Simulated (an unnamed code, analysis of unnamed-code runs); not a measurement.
# The vacancy V_F in ScOF (P2_1/c) at charge +1

One charge state (+1) of a vacancy in ScOF (P2_1/c), run in a cell of 48 host atoms with 1 F taken out.

Calculated with the unnamed code; plane-wave PAW DFT, r2SCAN; relaxation and single points of a defect supercell at fixed charge in a uniform background.

## Step 1: The structure

The cell holds 47 atoms: 16 Sc, 16 O and 15 F. Its edges and angles: a = 9.479 Å, b = 8.448 Å, c = 9.479 Å, α = 109.8°, β = 114.3°, γ = 108.8°. It derives from ScOF (space group P2_1/c). Nearest the centre at fractional (0.493, 0.801, 0.635): Sc11 at 2.13 Å, Sc14 at 2.19 Å, Sc1 at 2.27 Å, O21 at 2.56 Å, F43 at 2.58 Å, F45 at 2.74 Å, F46 at 2.74 Å, F37 at 2.77 Å. The cell carries charge +1.

Known beforehand: the electronic dielectric constant, principal values (3.32, 3.97, 4.06), and the static one, principal values (9.11, 14.46, 15.47), from a response run on this crystal (DFPT, PBEsol) at that run's own cell.

The cell's shortest repeat is 8.4 Å.

## Step 2: Relaxation, r2SCAN

Each atom starts 0.08 Å or so off its site in a random direction. Forces are taken at the zone centre alone. The cell holds 1 electron fewer than the neutral one, with a uniform background that keeps it neutral on the whole.

Contents of qp1.relax_smeared/input.yaml:

```yaml
crystal:
  lattice:
    - [-6.06406845, 5.14493176, 5.15802667]
    - [4.2741827, -5.14493176, 5.16083911]
    - [6.06406845, 5.14493176, -5.15802667]
  atoms:
    - { symbol: Sc, position: [0.38010916, 0.48977511, 0.58218967] }
    - { symbol: Sc, position: [0.38010916, 0.98977511, 0.08218967] }
    - { symbol: Sc, position: [0.88010916, 0.48977511, 0.08218967] }
    - { symbol: Sc, position: [0.88010916, 0.98977511, 0.58218967] }
    - { symbol: Sc, position: [0.09241456, 0.26022489, 0.14033405] }
    - { symbol: Sc, position: [0.09241456, 0.76022489, 0.64033405] }
    - { symbol: Sc, position: [0.59241456, 0.26022489, 0.64033405] }
    - { symbol: Sc, position: [0.59241456, 0.76022489, 0.14033405] }
    - { symbol: Sc, position: [0.11989084, 0.01022489, 0.41781033] }
    - { symbol: Sc, position: [0.11989084, 0.51022489, 0.91781033] }
    - { symbol: Sc, position: [0.61989084, 0.01022489, 0.91781033] }
    - { symbol: Sc, position: [0.61989084, 0.51022489, 0.41781033] }
    - { symbol: Sc, position: [0.40758544, 0.23977511, 0.85966595] }
    - { symbol: Sc, position: [0.40758544, 0.73977511, 0.35966595] }
    - { symbol: Sc, position: [0.90758544, 0.23977511, 0.35966595] }
    - { symbol: Sc, position: [0.90758544, 0.73977511, 0.85966595] }
    - { symbol: O, position: [0.37926122, 0.27820185, 0.64515128] }
    - { symbol: O, position: [0.37926122, 0.77820185, 0.14515128] }
    - { symbol: O, position: [0.87926122, 0.27820185, 0.14515128] }
    - { symbol: O, position: [0.87926122, 0.77820185, 0.64515128] }
    - { symbol: O, position: [0.36694944, 0.47179815, 0.35105937] }
    - { symbol: O, position: [0.36694944, 0.97179815, 0.85105937] }
    - { symbol: O, position: [0.86694944, 0.47179815, 0.85105937] }
    - { symbol: O, position: [0.86694944, 0.97179815, 0.35105937] }
    - { symbol: O, position: [0.12073878, 0.22179815, 0.35484872] }
    - { symbol: O, position: [0.12073878, 0.72179815, 0.85484872] }
    - { symbol: O, position: [0.62073878, 0.22179815, 0.85484872] }
    - { symbol: O, position: [0.62073878, 0.72179815, 0.35484872] }
    - { symbol: O, position: [0.13305056, 0.02820185, 0.64894063] }
    - { symbol: O, position: [0.13305056, 0.52820185, 0.14894063] }
    - { symbol: O, position: [0.63305056, 0.02820185, 0.14894063] }
    - { symbol: O, position: [0.63305056, 0.52820185, 0.64894063] }
    - { symbol: F, position: [0.49334763, 0.30089879, 0.13486309] }
    - { symbol: F, position: [0.49334763, 0.80089879, 0.63486309] }
    - { symbol: F, position: [0.99334763, 0.30089879, 0.63486309] }
    - { symbol: F, position: [0.99334763, 0.80089879, 0.13486309] }
    - { symbol: F, position: [0.3339643, 0.44910121, 0.94244884] }
    - { symbol: F, position: [0.3339643, 0.94910121, 0.44244884] }
    - { symbol: F, position: [0.8339643, 0.44910121, 0.44244884] }
    - { symbol: F, position: [0.8339643, 0.94910121, 0.94244884] }
    - { symbol: F, position: [0.00665237, 0.19910121, 0.86513691] }
    - { symbol: F, position: [0.00665237, 0.69910121, 0.36513691] }
    - { symbol: F, position: [0.50665237, 0.19910121, 0.36513691] }
    - { symbol: F, position: [0.50665237, 0.69910121, 0.86513691] }
    - { symbol: F, position: [0.1660357, 0.05089879, 0.05755116] }
    - { symbol: F, position: [0.1660357, 0.55089879, 0.55755116] }
    - { symbol: F, position: [0.6660357, 0.05089879, 0.55755116] }
    - { symbol: F, position: [0.6660357, 0.55089879, 0.05755116] }
  supercell: [1, 1, 1]
  defects: [{ vacancy: 33 }]
total_charge: 1
basis:
  ecutwfc: 500
  xc_grid: 2
hamiltonian:
  xc: r2scan
kpoints:
  mp_grid: { grid: [1, 1, 1] }
scf:
  occupations: { method: fermi_dirac, width: 0.01 }
  max_iter: 60
output:
  forces: true
  charged_corrections:
    epsilon: [[3.33, 0.0, -0.09], [0.0, 4.06, 0.0], [-0.09, 0.0, 3.96]]
    static_epsilon: [[9.23, 0.0, -0.78], [0.0, 15.47, 0.0], [-0.78, 0.0, 14.34]]
relax:
  f_tol: 0.01
  max_steps: 80
  random_displacement: { amplitude: 0.08, seed: 7 }
checkpoint:
  write: "../qp1.relax_smeared.run"
  compress: false
  write_wavefunctions: true
  write_every: 100000
```

Command:

```sh
$ dft run input.yaml --threads 4 --pin off --max-ram 7536MiB --backend cpu --events-out ev --progress --plain --runs-dir out
```

Numbers of over 12 decimals in the logs are rounded to 6 here.

Output:

```text
[... repeated set-up lines and file paths are left out, and long positions are rounded to six places ...]
Engine: dft, x86_64-unknown-linux-gnu
Pseudopotentials: kind: paw
Pseudopotential: Sc, paw, valence charge 11, recommended cutoff 500 eV (meta_gga), Sc.paw
Pseudopotential: O, paw, valence charge 6, recommended cutoff 500 eV (meta_gga), O.paw
Pseudopotential: F, paw, valence charge 7, recommended cutoff 500 eV (meta_gga), F.paw
Functional definition: r2SCAN
  parameter k0 = 0.174
  parameter k1 = 0.065
  parameter a1 = 4.9479
  exchange = r2scan_x(k0 = k0, k1 = k1, a1 = a1)
  correlation = r2scan_c
Crystal: 47 atoms, lattice volume = 548.882 Å³
Basis set: ecut = 500 eV, 13947 PW (Γ), exchange–correlation on 144×128×144 points (8 copies of the dense FFT grid, shifted against one another)
Bands: 235, of which v1, the nominal top of the filled ones, is band 188 counted from 1 (187 counted from 0)
Symmetry: 1 space group operations
k-points: 1
Non-local potential: Sc, projectors of the file, l = 0: 3, l = 1: 2, l = 2: 3, l = 3: 1
Non-local potential: O, projectors of the file, l = 0: 2, l = 1: 2, l = 2: 1
Non-local potential: F, projectors of the file, l = 0: 2, l = 1: 2, l = 2: 1
PAW form: soft (Blöchl's): semilocal exchange-correlation on the pseudo side does not see the compensation charge
PAW frozen core: Sc, regenerated for the run's functional (the file was generated under x = pbe(κ = 0.804, μ = 0.219515), c = pbe(β = 0.066725))
PAW frozen core: O, regenerated for the run's functional (the file was generated under x = pbe(κ = 0.804, μ = 0.219515), c = pbe(β = 0.066725))
PAW frozen core: F, regenerated for the run's functional (the file was generated under x = pbe(κ = 0.804, μ = 0.219515), c = pbe(β = 0.066725))
PAW one-centre angular grid: Sc, 590 points (default); XC on 160 Gauss nodes
PAW one-centre angular grid: O, 302 points (default); XC on 160 Gauss nodes
PAW one-centre angular grid: F, 302 points (default); XC on 160 Gauss nodes
Initial density: superposition of atomic densities (neutral atoms scaled as one to the charged cell's electrons: chi_scale 0, normalization atom), corrected by the library's trained network
Initial wavefunctions: pseudopotential atomic-orbital guess
Functional: x = r2scan, c = r2scan; τ floored in thin density (d = 2e-4 eV/Å³)
SCF iter   1: F=—  HF=-55604.977557 eV  |F-HF|=—  |Δ(HF+E_count)|=         —  Δρ=1.95e-2  dr2=2.48e0  dr2_τ=2.15e0  ethr=1.77e-3  ⟨swp⟩=5.0  Hψ=756  notcnv=0  defer=27
preconditioner: auto → Resta (q_TF=auto, 2.562 Å⁻¹)  ε∞=3.4  [insulator: Δε(μ)=3.686 eV  Ē_g=18.858 eV  σ=0.010 eV  W_gap=1.00  n_scr=154 (ndim 8)  ℏωp=29.4 eV  f_vac=0.070  D(μ)=0.00/eV (n_scr^D=0)  ε∞_Penn≈3.4]
SCF iter   2: F=—  HF=-55605.588884 eV  |F-HF|=—  |Δ(HF+E_count)|=   6.11e-1  Δρ=7.02e-3  dr2=2.11e-1  dr2_τ=6.48e-2  ethr=6.61e-4  ⟨swp⟩=3.0  Hψ=387  notcnv=0  defer=41
SCF iter   3: F=—  HF=-55605.602894 eV  |F-HF|=—  |Δ(HF+E_count)|=   1.40e-2  Δρ=3.37e-3  dr2=8.16e-2  dr2_τ=4.12e-3  ethr=5.61e-5  ⟨swp⟩=3.0  Hψ=300  notcnv=0  defer=41
SCF iter   4: F=—  HF=-55605.602929 eV  |F-HF|=—  |Δ(HF+E_count)|=   3.59e-5  Δρ=1.44e-3  dr2=1.18e-2  dr2_τ=1.37e-3  ethr=2.17e-5  ⟨swp⟩=4.0  Hψ=379  notcnv=0  defer=41
SCF iter   5: F=—  HF=-55605.601663 eV  |F-HF|=—  |Δ(HF+E_count)|=   1.27e-3  Δρ=5.31e-4  dr2=1.74e-3  dr2_τ=1.46e-4  ethr=3.13e-6  ⟨swp⟩=2.0  Hψ=306  notcnv=0  defer=41
SCF iter   6: F=—  HF=-55605.602575 eV  |F-HF|=—  |Δ(HF+E_count)|=   9.12e-4  Δρ=1.88e-4  dr2=1.95e-4  dr2_τ=2.22e-5  ethr=4.62e-7  ⟨swp⟩=2.0  Hψ=336  notcnv=0  defer=41
SCF iter   7: F=—  HF=-55605.602644 eV  |F-HF|=—  |Δ(HF+E_count)|=   6.89e-5  Δρ=1.08e-4  dr2=5.13e-5  dr2_τ=7.54e-6  ethr=5.19e-8  ⟨swp⟩=2.0  Hψ=367  notcnv=0  defer=41
SCF iter   8: F=-55605.602639 eV  HF=-55605.602638 eV  |F-HF|=1.13e-6  |Δ(HF+E_count)|=   5.93e-6  Δρ=2.31e-5  dr2=2.48e-6  dr2_τ=4.02e-7  ethr=6.65e-10  ⟨swp⟩=3.0  Hψ=737  notcnv=0
SCF 1 converged in 8 iterations: F = -55605.602639 eV  dr2 = 2.48e-6
  greatest PAW one-centre occupation: 0.999 electrons in one spin orbital (limit 2), on the Sc atom at site 15 (counted from 0), in its partial waves of l = 1
relax step   1: F+E_penalty+E_count = -55605.60263946 eV  Δ(F+E_penalty+E_count) = +0.000e0 eV  max|allowed force component| = 2.491e0 eV/Å  Δτ_max = 0.0000 Å  (8 SCF iters, dr2 threshold 2.50e-6 eV, accepted)
[... the SCF cycles and remarks between the steps are left out from here to the last step ...]
relax step   2: F+E_penalty+E_count = -55607.67735437 eV  Δ(F+E_penalty+E_count) = -2.075e0 eV  max|allowed force component| = 1.099e0 eV/Å  Δτ_max = 0.1949 Å  (7 SCF iters, dr2 threshold 1.00e-4 eV, accepted)
relax step   3: F+E_penalty+E_count = -55608.27886806 eV  Δ(F+E_penalty+E_count) = -6.015e-1 eV  max|allowed force component| = 1.551e-1 eV/Å  Δτ_max = 0.1705 Å  (7 SCF iters, dr2 threshold 7.55e-5 eV, accepted)
relax step   4: F+E_penalty+E_count = -55608.29811050 eV  Δ(F+E_penalty+E_count) = -1.924e-2 eV  max|allowed force component| = 6.405e-2 eV/Å  Δτ_max = 0.0395 Å  (7 SCF iters, dr2 threshold 1.50e-6 eV, accepted)
relax step   5: F+E_penalty+E_count = -55608.29927761 eV  Δ(F+E_penalty+E_count) = -1.167e-3 eV  max|allowed force component| = 1.218e-2 eV/Å  Δτ_max = 0.0073 Å  (6 SCF iters, dr2 threshold 2.56e-7 eV, accepted)
SCF iter   1: F=—  HF=-55608.298400 eV  |F-HF|=—  |Δ(HF+E_count)|=         —  Δρ=1.40e-4  dr2=4.76e-5  dr2_τ=1.29e-3  ethr=1.63e-7  ⟨swp⟩=4.0  Hψ=512  notcnv=0  defer=43
SCF iter   2: F=—  HF=-55608.299317 eV  |F-HF|=—  |Δ(HF+E_count)|=   9.17e-4  Δρ=5.52e-5  dr2=6.75e-6  dr2_τ=1.44e-6  ethr=1.27e-8  ⟨swp⟩=2.0  Hψ=444  notcnv=0  defer=43
SCF iter   3: F=—  HF=-55608.299317 eV  |F-HF|=—  |Δ(HF+E_count)|=   7.82e-8  Δρ=1.67e-5  dr2=6.58e-7  dr2_τ=1.39e-7  ethr=1.79e-9  ⟨swp⟩=2.0  Hψ=316  notcnv=0  defer=43
SCF iter   4: F=-55608.299317 eV  HF=-55608.299317 eV  |F-HF|=2.82e-8  |Δ(HF+E_count)|=   2.81e-7  Δρ=5.08e-6  dr2=9.93e-8  dr2_τ=1.74e-8  ethr=2.66e-11  ⟨swp⟩=5.0  Hψ=716  notcnv=0
SCF 6 converged in 4 iterations: F = -55608.299317 eV  dr2 = 9.93e-8
relax step   6: F+E_penalty+E_count = -55608.29931733 eV  Δ(F+E_penalty+E_count) = -3.972e-5 eV  max|allowed force component| = 8.601e-4 eV/Å  Δτ_max = 0.0025 Å  (4 SCF iters, accepted)
NSCF: frozen V_eff on 1 k-points
the band table was solved once a step of the walk had ended and its energy, with any forces and stress, was formed, with the checks that follow a solve (961 applications of the Hamiltonian). They found nothing against the state; [...]
iter 1 solved again at ethr=2.64e-11 eV; its pass at ethr=3.10e-3 eV (dr2=9.91e-8 eV) is discarded
SCF iter   1: F=—  HF=-55608.299317 eV  |F-HF|=—  |Δ(HF+E_count)|=         —  Δρ=5.08e-6  dr2=9.94e-8  dr2_τ=1.74e-8  ethr=2.64e-11  ⟨swp⟩=1.0  Hψ=655  notcnv=0
SCF iter   2: F=-55608.299317 eV  HF=-55608.299317 eV  |F-HF|=8.25e-9  |Δ(HF+E_count)|=   6.34e-9  Δρ=2.23e-6  dr2=1.97e-8  dr2_τ=4.03e-9  ethr=2.64e-11  ⟨swp⟩=4.0  Hψ=590  notcnv=0
SCF 7 converged in 2 iterations: F = -55608.299317 eV  dr2 = 1.97e-8
NSCF: frozen V_eff on 1 k-points
the band table was solved once a step of the walk had ended and its energy, with any forces and stress, was formed, with the checks that follow a solve (732 applications of the Hamiltonian). They found nothing against the state; [...]
SCF converged after 2 iterations
Free energy (F): -55608.299317 eV
Harris-Foulkes:  -55608.299317 eV  (|F-HF|=8.25e-9)
Internal energy: -55608.299317 eV  (E = F + TS)
E sigma→0 (E₀):  -55608.299317 eV
Fermi energy:    9.414152 eV
--- Per-component energies (eV) ---
  E_band       = -3262.463526
  E_kinetic    = 10174.454779
  E_local      = -26528.917799  (includes V_loc(G=0)·N_el)
  E_nonlocal   = 3074.767870
  E_hartree    = 9463.298258
  E_xc         = -4010.801223
  E_vxc        = -5762.620067  (∫ρ·V_xc dr)
  E_paw        = -21005.506951  (= ΣΔE_a)
  E_vpaw       = -3535.116206  (= ΣTr[D̂ρ^β])
  E_aug_tail   = 0.031638  (compensation charges beyond the density's cutoff)
  E_vtau       = 388.339289  (kinetic-family band-sum trace: ∫τ·v_τ [+ j·A + Jᵃ·Aᵃ] dr)
  E_ewald      = -26770.828091
  E_core_change = -4.797798  (= ΣΔE_core)
  E_smearing   = -0.000000  (= −TS)
  E_closure    = -0.000000  (closes the sum)
  E_deformation_potential = 17.443689  (in the stress; not in F)
  Σ components = -55608.299317   (vs F -55608.299317, Δ=0.00e0)
--- Forces (eV/Å), atoms counted from 1 ---
  atom   1  Sc     0.00001106     0.00011387     0.00054061
  atom   2  Sc     0.00041176     0.00048547    -0.00047073
  [... 8 atoms left out ...]
  atom  11  Sc     0.00000452     0.00014535     0.00027988
  [... 2 atoms left out ...]
  atom  14  Sc     0.00016708     0.00053614    -0.00033883
  [... 6 atoms left out ...]
  atom  21  O     -0.00012578    -0.00003105    -0.00007528
  [... 5 atoms left out ...]
  atom  27  O      0.00006471     0.00033530    -0.00028435
  [... 9 atoms left out ...]
  atom  37  F      0.00030926    -0.00000588     0.00084634
  [... 1 atom left out ...]
  atom  39  F      0.00037215     0.00012306    -0.00008893
  [... 3 atoms left out ...]
  atom  43  F     -0.00022958    -0.00034836    -0.00001900
  [... 1 atom left out ...]
  atom  45  F      0.00032264     0.00000502    -0.00008250
  atom  46  F      0.00008290     0.00053752     0.00014862
  [... 1 atom left out ...]
  max |Σ_I F_I| component: 1.31e-3 eV/Å
--- Charged-cell corrections in eV (Makov–Payne, q = +1.000 e, ε = [[9.230, 0.000, -0.780], [0.000, 15.470, 0.000], [-0.780, 0.000, 14.340]]) ---
  F (periodic)     = -55608.299317  (uncorrected; the corrections below are reported, never added to it)
  E_corr1          = +0.199710  (monopole, q²α_M/2ε̄L, of the cell on which ε is isotropic)
  F Makov-Payne    = -55608.099607  (F + E_corr1; no measured alignment; for a localised charge, not one spread in a band: unchecked)
  no potential alignment in this run, which stands beside a crystal: run the host's input off dft write-host-input, and read the two finished runs by dft place-levels (neither reads a slab, a wire or a sheet, whose cell leaves a vacuum)
--- Band table (eV) ---
  k-point 0: bands = ["-42.2766", "-42.1975", "-42.1693", "-42.1402", [... 227 left out ...] "13.7991", "13.8451", "13.8763", "13.9175"]
--- Relaxed structure (6 steps of the walk, 6 accepted, 0 SCFs on fresh bases) ---
  F+E_penalty+E_count = -55608.29931733 eV   max|allowed force component| = 8.601e-4 eV/Å
  atoms:
    - { symbol: Sc, position: [0.373223, 0.473225, 0.584383] }
    - { symbol: Sc, position: [0.375224, 0.991310, 0.079458] }
    [... 8 atoms left out ...]
    - { symbol: Sc, position: [0.630860, 0.026233, 0.938135] }
    [... 2 atoms left out ...]
    - { symbol: Sc, position: [0.402361, 0.740553, 0.341547] }
    [... 6 atoms left out ...]
    - { symbol: O, position: [0.373208, 0.503638, 0.377750] }
    [... 5 atoms left out ...]
    - { symbol: O, position: [0.622325, 0.220894, 0.858154] }
    [... 9 atoms left out ...]
    - { symbol: F, position: [0.333271, 0.936741, 0.449013] }
    [... 1 atom left out ...]
    - { symbol: F, position: [0.826295, 0.954190, 0.929743] }
    [... 3 atoms left out ...]
    - { symbol: F, position: [0.512191, 0.715694, 0.852729] }
    [... 1 atom left out ...]
    - { symbol: F, position: [0.171092, 0.553184, 0.562464] }
    - { symbol: F, position: [0.658653, 0.031733, 0.572090] }
    [... 1 atom left out ...]
```

Wall time 36 s (4 threads of Intel Xeon Platinum 8259CL at 2.50GHz (Skylake/Cascade Lake), shared host); peak memory 1.2 GiB; 2.2 min of CPU time.

The steps of the relaxation:

| step | energy less that of the first step (eV) | largest force component (eV/Å) |
| --- | --- | --- |
| 1 | 0.0000 | 2.4912 |
| 2 | -2.0747 | 1.0989 |
| 3 | -2.6762 | 0.1551 |
| 4 | -2.6955 | 0.0641 |
| 5 | -2.6966 | 0.0122 |
| 6 | -2.6967 | 0.0009 |

The atoms that moved most (Å, from the sites as typed, ahead of the random displacement, the mean shift of all atoms taken out):

| atom | dx | dy | dz | length |
| --- | --- | --- | --- | --- |
| O21 | 0.255 | 0.018 | 0.065 | 0.263 |
| F46 | 0.046 | 0.148 | -0.206 | 0.258 |
| F43 | -0.043 | -0.108 | 0.184 | 0.218 |
| F36 | -0.080 | -0.101 | 0.103 | 0.165 |
| Sc14 | -0.080 | -0.112 | 0.077 | 0.158 |
| Sc11 | 0.120 | 0.091 | 0.040 | 0.156 |
| Sc1 | -0.021 | 0.073 | -0.126 | 0.147 |
| F37 | -0.014 | 0.106 | -0.095 | 0.143 |

The largest force component ends at 0.0009 eV/Å, within the tolerance of 0.01 eV/Å. The energy fell by 2.70 eV, counted from the randomly displaced start.

The atoms nearest to the centre after the run:

| atom | distance (Å) |
| --- | --- |
| Sc11 | 2.280 |
| O21 | 2.295 |
| Sc14 | 2.349 |
| F43 | 2.367 |
| Sc1 | 2.411 |
| F46 | 2.490 |
| F37 | 2.649 |
| F39 | 2.668 |
| F45 | 2.715 |

[end of part 1 of 2]

[Logs are printed without paths, hosts, clocks, repeated set-up lines and the standing remarks that a program may print on its own settings, such as how far it seeks lower states.]

[Hosts, paths, dates, database ids (printed as entryN), source tags and the programs' standing remarks are cut or masked in the printed files.]

[A defect's name tells the site on which it was built; relaxed atoms can leave that site.]

[For some hosts the program warned that the k-mesh of the response run may be too coarse for force constants and the static dielectric constant; such warnings are not shown here.]
